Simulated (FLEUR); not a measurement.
# TiNi: energy against a fixed spin moment

Wanted: E(M) for TiNi, with its minima.

Program: FLEUR MaX-R8.1. Level of theory: PBE; all-electron FLAPW, Dirac cores, scalar-relativistic bands. Results are calculated unless marked as measured.

**1. Starting point**

It takes space group Pm-3m (No. 221, cubic). Conventional cell: a = 3.015 Å, b = 3.015 Å, c = 3.015 Å, α = 90.00°, β = 90.00°, γ = 90.00°. Nearest to Ti lie 8 Ni at 2.61 Å. Nearest to Ni lie 8 Ti at 2.61 Å. Farther neighbours are not listed.

**2. Unconstrained state**

The free run tells which range of moments is worth scanning.

inpgen writes inp.xml from crystal.txt; cutoffs, mixing, functional, smearing and local orbitals are then set in the file. The k list default-1 (kpts.xml, not shown) is a Γ-centred 12×12×12 mesh; where the ranks do not divide the number of points, some are split in two of half the weight.

Input file inp.xml:

```
<?xml version="1.0" encoding="UTF-8" standalone="no"?>
<fleurInput fleurInputVersion="0.39">
   <comment>
      TiNi
   </comment>
   <calculationSetup>
      <cutoffs Kmax="3.6" Gmax="10.8" GmaxXC="10.8" numbands="0"/>
      <scfLoop itmax="120" minDistance="0.00002" maxIterBroyd="15" imix="Anderson" alpha="0.05" precondParam="0.0" spinf="2.0" sdNocoIR="T"/>
      <coreElectrons ctail="T" frcor="F" kcrel="0" coretail_lmax="0"/>
      <xcFunctional name="pbe" relativisticCorrections="F"/>
      <magnetism jspins="2"/>
      <soc l_soc="F" theta="0.0" phi="0.0" spav="F"/>
      <expertModes spex="0" secvar="F"/>
      <geometryOptimization l_f="F" forcealpha="1.0" forcemix="BFGS" epsdisp="0.00001" epsforce="0.00001"/>
      <ldaU l_linMix="F" mixParam="0.05" spinf="1.0"/>
   </calculationSetup>
   <cell>
      <bzIntegration valenceElectrons="30.0" mode="hist" fermiSmearingEnergy="0.00183747">
         <kPointListSelection listName="default-1"/>
         <xi:include xmlns:xi="http://www.w3.org/2001/XInclude" href="kpts.xml"> </xi:include>
      </bzIntegration>
      <xi:include xmlns:xi="http://www.w3.org/2001/XInclude" href="sym.xml"> </xi:include>
      <bulkLattice scale="1.0">
         <bravaisMatrix>
            <row-1>    5.6975242656690002     0.0000000000000000     0.0000000000000000</row-1>
            <row-2>    0.0000000000000000     5.6975242656690002     0.0000000000000000</row-2>
            <row-3>    0.0000000000000000     0.0000000000000000     5.6975242656690002</row-3>
         </bravaisMatrix>
      </bulkLattice>
   </cell>
   <atomSpecies>
      <species name="Titanium (Ti)" element="Ti" atomicNumber="22">
         <mtSphere radius="2.41" gridPoints="797" logIncrement="0.015"/>
         <atomicCutoffs lmax="10" lnonsphr="8"/>
         <electronConfig flipSpins="F">
            <coreConfig>(1s1/2) (2s1/2) (2p1/2) (2p3/2)</coreConfig>
            <valenceConfig>(3s1/2) (3p1/2) (3p3/2) (4s1/2) (3d3/2) (3d5/2)</valenceConfig>
            <stateOccupation state="(3d3/2)" spinUp="0.400000" spinDown="0.400000"/>
            <stateOccupation state="(3d5/2)" spinUp="0.600000" spinDown="0.600000"/>
         </electronConfig>
         <energyParameters s="4" p="4" d="3" f="4"/>
         <lo type="SCLO" l="0" n="3" eDeriv="0"/>
         <lo type="SCLO" l="1" n="3" eDeriv="0"/>
      </species>
      <species name="Nickel (Ni1.000" element="Ni" atomicNumber="28">
         <mtSphere radius="2.41" gridPoints="797" logIncrement="0.015"/>
         <atomicCutoffs lmax="10" lnonsphr="8"/>
         <electronConfig flipSpins="F">
            <coreConfig>(1s1/2) (2s1/2) (2p1/2) (2p3/2)</coreConfig>
            <valenceConfig>(3s1/2) (3p1/2) (3p3/2) (4s1/2) (3d3/2) (3d5/2)</valenceConfig>
            <stateOccupation state="(3d3/2)" spinUp="1.6" spinDown="1.6"/>
            <stateOccupation state="(3d5/2)" spinUp="2.9" spinDown="1.9"/>
         </electronConfig>
         <energyParameters s="4" p="4" d="3" f="4"/>
         <lo type="SCLO" l="0" n="3" eDeriv="0"/>
         <lo type="SCLO" l="1" n="3" eDeriv="0"/>
      </species>
   </atomSpecies>
   <atomGroups>
      <atomGroup species="Titanium (Ti)">
         <relPos label="                   1">1.000/2.000 1.000/2.000 1.000/2.000</relPos>
         <force calculate="T" relaxXYZ="TTT"/>
      </atomGroup>
      <atomGroup species="Nickel (Ni1.000">
         <relPos label="                   2">.0000000000 .0000000000 .0000000000</relPos>
         <force calculate="T" relaxXYZ="TTT"/>
      </atomGroup>
   </atomGroups>
   <output dos="F" band="F" slice="F">
      <bandDOS minEnergy="-.5*Htr" maxEnergy="0.5*Htr" sigma="0.015" storeEVData="T"/>
      <plotting iplot="0" polar="F">
         <plot TwoD="T" vec1="  1.0  0.0  0.0" vec2="  0.0  1.0  0.0" vec3="  0.0  0.0  1.0" zero="  0.0  0.0  0.0" file="plot"/>
      </plotting>
      <moessbauerParams electricFieldGradient="F" isomerShift="F" coreHyperfine="F" valenceHyperfine="F"/>
   </output>
</fleurInput>
```

Input file crystal.txt:

```
TiNi
&input film=F cartesian=F /
3.01500000000  0.00000000000  0.00000000000
0.00000000000  3.01500000000  0.00000000000
0.00000000000  0.00000000000  3.01500000000
1.8897261246
1.0 1.0 1.0

2
22 0.50000000000  0.50000000000  0.50000000000
28 0.00000000000  0.00000000000  0.00000000000 : 1.000

&kpt div1=12 div2=12 div3=12 gamma=T /
```

The run is started by

```bash
> OMP_NUM_THREADS=1 inpgen -f crystal.txt > inpgen.log  # inp.xml is then edited as shown
> OMP_NUM_THREADS=1 mpirun -n 4 fleur_MPI > fleur.log
```

The program printed:

```text
Welcome to FLEUR        (www.flapw.de)
      MaX-Release 8.1          (www.max-centre.eu)

 ========== k-point set info ==========
 Selected k-point list: default-1
 k-point list type: mesh
 12 x 12 x 12
 Number of k points: 84

 ------------Calculation Setup---------------------------
 Number of MPI-tasks      :            4
 Number of PE/node        :            4
 Number of OMP-threads    :            1
 k-points in parallel     :            4
 pe's per k-point         :            1
 No of k-point loops      :           21
 Eigenvalue solver        :       lapack
 Number of basis functions:          167
 Approximate size of matrices (H+S) per k-point:         0.000 GB
 --------------------------------------------------------
 Iteration:     1   Distance:      24.20157031 me/bohr^3
 Iteration:     2   Distance:      17.76042965 me/bohr^3
 Iteration:     3   Distance:      12.59822239 me/bohr^3
 Iteration:     4   Distance:      27.27735257 me/bohr^3
 Iteration:     5   Distance:      66.70933264 me/bohr^3
 Iteration:     6   Distance:      75.08246994 me/bohr^3
 Iteration:     7   Distance:      47.99936554 me/bohr^3
 Iteration:     8   Distance:      70.32727462 me/bohr^3
 Iteration:     9   Distance:      74.44460467 me/bohr^3
 Iteration:    10   Distance:      83.28217032 me/bohr^3
[... 24 iterations left out ...]
 Iteration:    35   Distance:       0.01323410 me/bohr^3
 Iteration:    36   Distance:       0.01016442 me/bohr^3
 Iteration:    37   Distance:       0.01032654 me/bohr^3
 Iteration:    38   Distance:       0.00241538 me/bohr^3
 Iteration:    39   Distance:       0.00034133 me/bohr^3
 Iteration:    40   Distance:       0.00037156 me/bohr^3
 Iteration:    41   Distance:       0.00009049 me/bohr^3
 Iteration:    42   Distance:       0.00019755 me/bohr^3
 Iteration:    43   Distance:       0.00003726 me/bohr^3
 Iteration:    44   Distance:       0.00001956 me/bohr^3

 ********************************************************************
 Run finished successfully
 Stop message:
   all done
 ********************************************************************

--- out.xml (last complete iteration) ---
<iteration numberForCurrentRun="   44" overallNumber="   44">
         <energyParameters units="Htr">
            <atomicEP atomType="1" spin="1" branch="4s" branchLowest="-1.74" branchHighest="2.18" value="0.2094497327"/>
            <atomicEP atomType="1" spin="1" branch="4p" branchLowest="-0.83" branchHighest="2.67" value="0.3197529890"/>
            <atomicEP atomType="1" spin="1" branch="3d" branchLowest="-9.99" branchHighest="0.58" value="0.3313863015"/>
            <atomicEP atomType="1" spin="1" branch="4f" branchLowest="-9.99" branchHighest="3.07" value="0.6033223226"/>
            <loAtomicEP atomType="1" spin="1" branch="3s" branchLowest="-19.20" branchHighest="-1.74" value="-1.7624998450"/>
            <loAtomicEP atomType="1" spin="1" branch="3p" branchLowest="-15.79" branchHighest="-0.83" value="-0.8902126892"/>
            <atomicEP atomType="2" spin="1" branch="4s" branchLowest="-3.46" branchHighest="1.43" value="0.1929735713"/>
            <atomicEP atomType="2" spin="1" branch="4p" branchLowest="-2.00" branchHighest="1.99" value="0.3362626845"/>
            <atomicEP atomType="2" spin="1" branch="3d" branchLowest="-9.99" branchHighest="0.34" value="0.2610520658"/>
            <atomicEP atomType="2" spin="1" branch="4f" branchLowest="-9.99" branchHighest="3.36" value="0.6583386411"/>
            <loAtomicEP atomType="2" spin="1" branch="3s" branchLowest="-35.46" branchHighest="-3.46" value="-3.4662208821"/>
            <loAtomicEP atomType="2" spin="1" branch="3p" branchLowest="-30.42" branchHighest="-2.00" value="-2.0112340001"/>
            <atomicEP atomType="1" spin="2" branch="4s" branchLowest="-1.74" branchHighest="2.18" value="0.2094493565"/>
            <atomicEP atomType="1" spin="2" branch="4p" branchLowest="-0.83" branchHighest="2.67" value="0.3197526049"/>
            <atomicEP atomType="1" spin="2" branch="3d" branchLowest="-9.99" branchHighest="0.58" value="0.3313859968"/>
            <atomicEP atomType="1" spin="2" branch="4f" branchLowest="-9.99" branchHighest="3.07" value="0.6033219308"/>
            <loAtomicEP atomType="1" spin="2" branch="3s" branchLowest="-19.20" branchHighest="-1.74" value="-1.7625000778"/>
            <loAtomicEP atomType="1" spin="2" branch="3p" branchLowest="-15.79" branchHighest="-0.83" value="-0.8902129255"/>
            <atomicEP atomType="2" spin="2" branch="4s" branchLowest="-3.46" branchHighest="1.43" value="0.1929735689"/>
            <atomicEP atomType="2" spin="2" branch="4p" branchLowest="-2.00" branchHighest="1.99" value="0.3362626847"/>
            <atomicEP atomType="2" spin="2" branch="3d" branchLowest="-9.99" branchHighest="0.34" value="0.2610520120"/>
            <atomicEP atomType="2" spin="2" branch="4f" branchLowest="-9.99" branchHighest="3.36" value="0.6583386432"/>
            <loAtomicEP atomType="2" spin="2" branch="3s" branchLowest="-35.46" branchHighest="-3.46" value="-3.4662209541"/>
            <loAtomicEP atomType="2" spin="2" branch="3p" branchLowest="-30.42" branchHighest="-2.00" value="-2.0112340701"/>
         </energyParameters>
         <bandgap value="0.0195783312" units="eV"/>
         <sumValenceSingleParticleEnergies value="-24.4035264261" units="Htr"/>
         <FermiEnergy value="0.3384393198" units="Htr"/>
         <valenceDensity>
            <mtCharges spin="1">
               <mtCharge atomType="1" total="5.1960406" s="1.1325116" p="3.1046000" d="0.9429431" f="0.0126621"/>
               <mtCharge atomType="2" total="8.7313543" s="1.2986543" p="3.2395011" d="4.1828422" f="0.0078277"/>
            </mtCharges>
            <mtCharges spin="2">
               <mtCharge atomType="1" total="5.1960463" s="1.1325117" p="3.1046002" d="0.9429485" f="0.0126621"/>
               <mtCharge atomType="2" total="8.7313564" s="1.2986543" p="3.2395014" d="4.1828439" f="0.0078278"/>
            </mtCharges>
            <spinDependentCharge spin="1" total="14.9999955" interstitial="1.0726006" mtSpheres="13.9273949"/>
            <spinDependentCharge spin="2" total="15.0000045" interstitial="1.0726019" mtSpheres="13.9274027"/>
            <totalCharge value="30.0000000001"/>
         </valenceDensity>
         <coreStates atomType="     1" atomicNumber=" 22" spin="1" kinEnergy="    396.5990672463" eigValSum="   -244.9240443280" lostElectrons=" 0.000000">
            <state n="1" l="0" j="0.5" energy="-178.3572197342" weight="1.0000000000"/>
            <state n="2" l="0" j="0.5" energy="-19.1966366511" weight="1.0000000000"/>
            <state n="2" l="1" j="0.5" energy="-15.9314474301" weight="1.0000000000"/>
            <state n="2" l="1" j="1.5" energy="-15.7193702563" weight="2.0000000000"/>
         </coreStates>
         <coreStates atomType="     1" atomicNumber=" 22" spin="2" kinEnergy="    396.5990664642" eigValSum="   -244.9240445596" lostElectrons=" 0.000000">
            <state n="1" l="0" j="0.5" energy="-178.3572197345" weight="1.0000000000"/>
            <state n="2" l="0" j="0.5" energy="-19.1966367201" weight="1.0000000000"/>
            <state n="2" l="1" j="0.5" energy="-15.9314474835" weight="1.0000000000"/>
            <state n="2" l="1" j="1.5" energy="-15.7193703108" weight="2.0000000000"/>
         </coreStates>
         <coreStates atomType="     2" atomicNumber=" 28" spin="1" kinEnergy="    677.2501783723" eigValSum="   -427.8430068097" lostElectrons=" 0.000000">
            <state n="1" l="0" j="0.5" energy="-301.1155471274" weight="1.0000000000"/>
            <state n="2" l="0" j="0.5" energy="-35.4590445398" weight="1.0000000000"/>
            <state n="2" l="1" j="0.5" energy="-30.8511896615" weight="1.0000000000"/>
            <state n="2" l="1" j="1.5" energy="-30.2086127405" weight="2.0000000000"/>
         </coreStates>
         <coreStates atomType="     2" atomicNumber=" 28" spin="2" kinEnergy="    677.2501780348" eigValSum="   -427.8430069339" lostElectrons=" 0.000000">
            <state n="1" l="0" j="0.5" energy="-301.1155471291" weight="1.0000000000"/>
            <state n="2" l="0" j="0.5" energy="-35.4590445765" weight="1.0000000000"/>
            <state n="2" l="1" j="0.5" energy="-30.8511896896" weight="1.0000000000"/>
            <state n="2" l="1" j="1.5" energy="-30.2086127694" weight="2.0000000000"/>
         </coreStates>
         <allElectronCharges>
            <spinDependentCharge spin="1" total="24.9999955" interstitial="1.0726006" mtSpheres="23.9273949"/>
            <spinDependentCharge spin="2" total="25.0000045" interstitial="1.0726019" mtSpheres="23.9274027"/>
            <totalCharge value="49.9999999999"/>
         </allElectronCharges>
         <magneticMomentsInMTSpheres units="muBohr">
            <globalMagMoment atomType="1" vec="0.00000   0.00000  -0.00001"/>
            <localMagMoment atomType="1" vec="0.00000   0.00000  -0.00001"/>
            <globalMagMoment atomType="2" vec="0.00000   0.00000   0.00000"/>
            <localMagMoment atomType="2" vec="0.00000   0.00000   0.00000"/>
         </magneticMomentsInMTSpheres>
         <moessbauerParams unitsHFF="kG" unitsIS="e/bohr^3" unitsEFG="Htr/bohr^2">
         </moessbauerParams>
         <totalEnergy value="    -2374.6753511252" units="Htr">
            <sumOfEigenvalues value="    -1369.9376290573">
               <coreElectrons value="-1345.5341026312"/>
               <valenceElectrons value="-24.4035264261"/>
            </sumOfEigenvalues>
            <densityCoulombPotentialIntegral value="-3639.8188022739"/>
            <densityEffectivePotentialIntegral value="-3777.0893412433"/>
            <chargeDenXCDenIntegral value="-105.7791169512"/>
            <FockExchangeEnergyValence value="0.0000000000"/>
            <FockExchangeEnergyCore value="0.0000000000"/>
            <atomTypeDependentContributions atomType="1">
               <electronNucleiInteractionDifferentMTs value="1010.8863818842"/>
               <MadelungTerm value="-10.2803056751"/>
            </atomTypeDependentContributions>
            <atomTypeDependentContributions atomType="2">
               <electronNucleiInteractionDifferentMTs value="1827.1473542706"/>
               <MadelungTerm value="-7.8245033932"/>
            </atomTypeDependentContributions>
            <tkbTimesEntropy value="0.0010019842"/>
            <freeEnergy value="-2374.6763531094"/>
            <extrapolationTo0K value="-2374.6758521173"/>
         </totalEnergy>
         <densityConvergence units="me/bohr^3">
            <chargeDensity spin="1" distance="0.0000122492"/>
            <chargeDensity spin="2" distance="0.0000140010"/>
            <overallChargeDensity distance="0.0000175916"/>
            <spinDensity distance="0.0000195621"/>
         </densityConvergence>
      </iteration>
```

Elapsed: 32 s, on 4 MPI ranks of Intel Xeon Platinum 8559C (Emerald Rapids), shared host; peak memory 0.26 GiB.

Read from the output:

```
free energy                                                       : -64618.2355 eV
program's band gap on this mesh (in a metal only a level spacing) : 0.01958 eV
final state                                                       : non-magnetic
```

After 44 cycles the seed has died away: no moment is left.

**3. No spin polarisation**

Changes to inp.xml since step 2:

```diff
@@ -10,3 +10,3 @@
       <xcFunctional name="pbe" relativisticCorrections="F"/>
-      <magnetism jspins="2"/>
+      <magnetism jspins="1"/>
       <soc l_soc="F" theta="0.0" phi="0.0" spav="F"/>
@@ -44,3 +44,3 @@
       </species>
-      <species name="Nickel (Ni1.000" element="Ni" atomicNumber="28">
+      <species name="Nickel (Ni)" element="Ni" atomicNumber="28">
          <mtSphere radius="2.41" gridPoints="797" logIncrement="0.015"/>
@@ -50,4 +50,4 @@
             <valenceConfig>(3s1/2) (3p1/2) (3p3/2) (4s1/2) (3d3/2) (3d5/2)</valenceConfig>
-            <stateOccupation state="(3d3/2)" spinUp="1.6" spinDown="1.6"/>
-            <stateOccupation state="(3d5/2)" spinUp="2.9" spinDown="1.9"/>
+            <stateOccupation state="(3d3/2)" spinUp="1.600000" spinDown="1.600000"/>
+            <stateOccupation state="(3d5/2)" spinUp="2.400000" spinDown="2.400000"/>
          </electronConfig>
@@ -63,3 +63,3 @@
       </atomGroup>
-      <atomGroup species="Nickel (Ni1.000">
+      <atomGroup species="Nickel (Ni)">
          <relPos label="                   2">.0000000000 .0000000000 .0000000000</relPos>
```

Changes to crystal.txt since step 2:

```diff
@@ -10,3 +10,3 @@
 22 0.50000000000  0.50000000000  0.50000000000
-28 0.00000000000  0.00000000000  0.00000000000 : 1.000
+28 0.00000000000  0.00000000000  0.00000000000
```

The program printed:

```text
[banner, memory and clock lines left out]
Welcome to FLEUR        (www.flapw.de)
      MaX-Release 8.1          (www.max-centre.eu)

 ========== k-point set info ==========
 Selected k-point list: default-1
 k-point list type: mesh
 12 x 12 x 12
 Number of k points: 84

 [... set-up left out ...]
 Iteration:     1   Distance:      25.10544471 me/bohr^3
 Iteration:     2   Distance:      13.97534003 me/bohr^3
 Iteration:     3   Distance:       9.60225758 me/bohr^3
 Iteration:     4   Distance:      21.95207375 me/bohr^3
 Iteration:     5   Distance:       3.12513117 me/bohr^3
 Iteration:     6   Distance:       6.01228709 me/bohr^3
 Iteration:     7   Distance:       2.18000766 me/bohr^3
 Iteration:     8   Distance:       4.36873664 me/bohr^3
[... lines left out ...]
 Iteration:    14   Distance:       0.00371612 me/bohr^3
 Iteration:    15   Distance:       0.00136578 me/bohr^3
 Iteration:    16   Distance:       0.00036003 me/bohr^3
 Iteration:    17   Distance:       0.00016899 me/bohr^3
 Iteration:    18   Distance:       0.00005031 me/bohr^3
 Iteration:    19   Distance:       0.00000775 me/bohr^3

 ********************************************************************
 Run finished successfully
 Stop message:
   all done
 ********************************************************************

--- out.xml (last complete iteration) ---
<iteration numberForCurrentRun="   19" overallNumber="   19">
         [... left out ...]
         <bandgap value="0.0195840372" units="eV"/>
         <sumValenceSingleParticleEnergies value="-24.4035270400" units="Htr"/>
         <FermiEnergy value="0.3384393051" units="Htr"/>
         [... left out ...]
         <totalEnergy value="    -2374.6753511726" units="Htr">
            <sumOfEigenvalues value="    -1369.9376299181">
               <coreElectrons value="-1345.5341028782"/>
               <valenceElectrons value="-24.4035270400"/>
            </sumOfEigenvalues>
         [... left out ...]
            <freeEnergy value="-2374.6763531568"/>
            <extrapolationTo0K value="-2374.6758521647"/>
         </totalEnergy>
         <densityConvergence units="me/bohr^3">
            <chargeDensity spin="1" distance="0.0000077489"/>
         </densityConvergence>
      </iteration>
```

Wall time 9.6 s (4 MPI ranks); peak memory 0.24 GiB.

Numbers from this step:

| Property | Result |
| --- | --- |
| free energy | -64618.2355 eV |
| program's band gap on this mesh (in a metal only a level spacing) | 0.01958 eV |
| final state | non-magnetic (no spin polarisation) |

Its energy lies -0.0 meV a cell from the free run's.

(Part 1 of 2 ends here.)

[Logs and program files are shortened in this print: banners, set-up blocks, solver, clock and traceback lines can be left out without a mark of their own.]

[Logs are printed without paths, hosts, clocks, repeated set-up lines and the standing remarks that a program may print on its own settings, such as how far it seeks lower states.]

[Hosts, paths, dates, database ids (printed as entryN), source tags and the programs' standing remarks are cut or masked in the printed files.]

[Where a cell is said to come from a database of computed structures, the database is the Materials Project.]
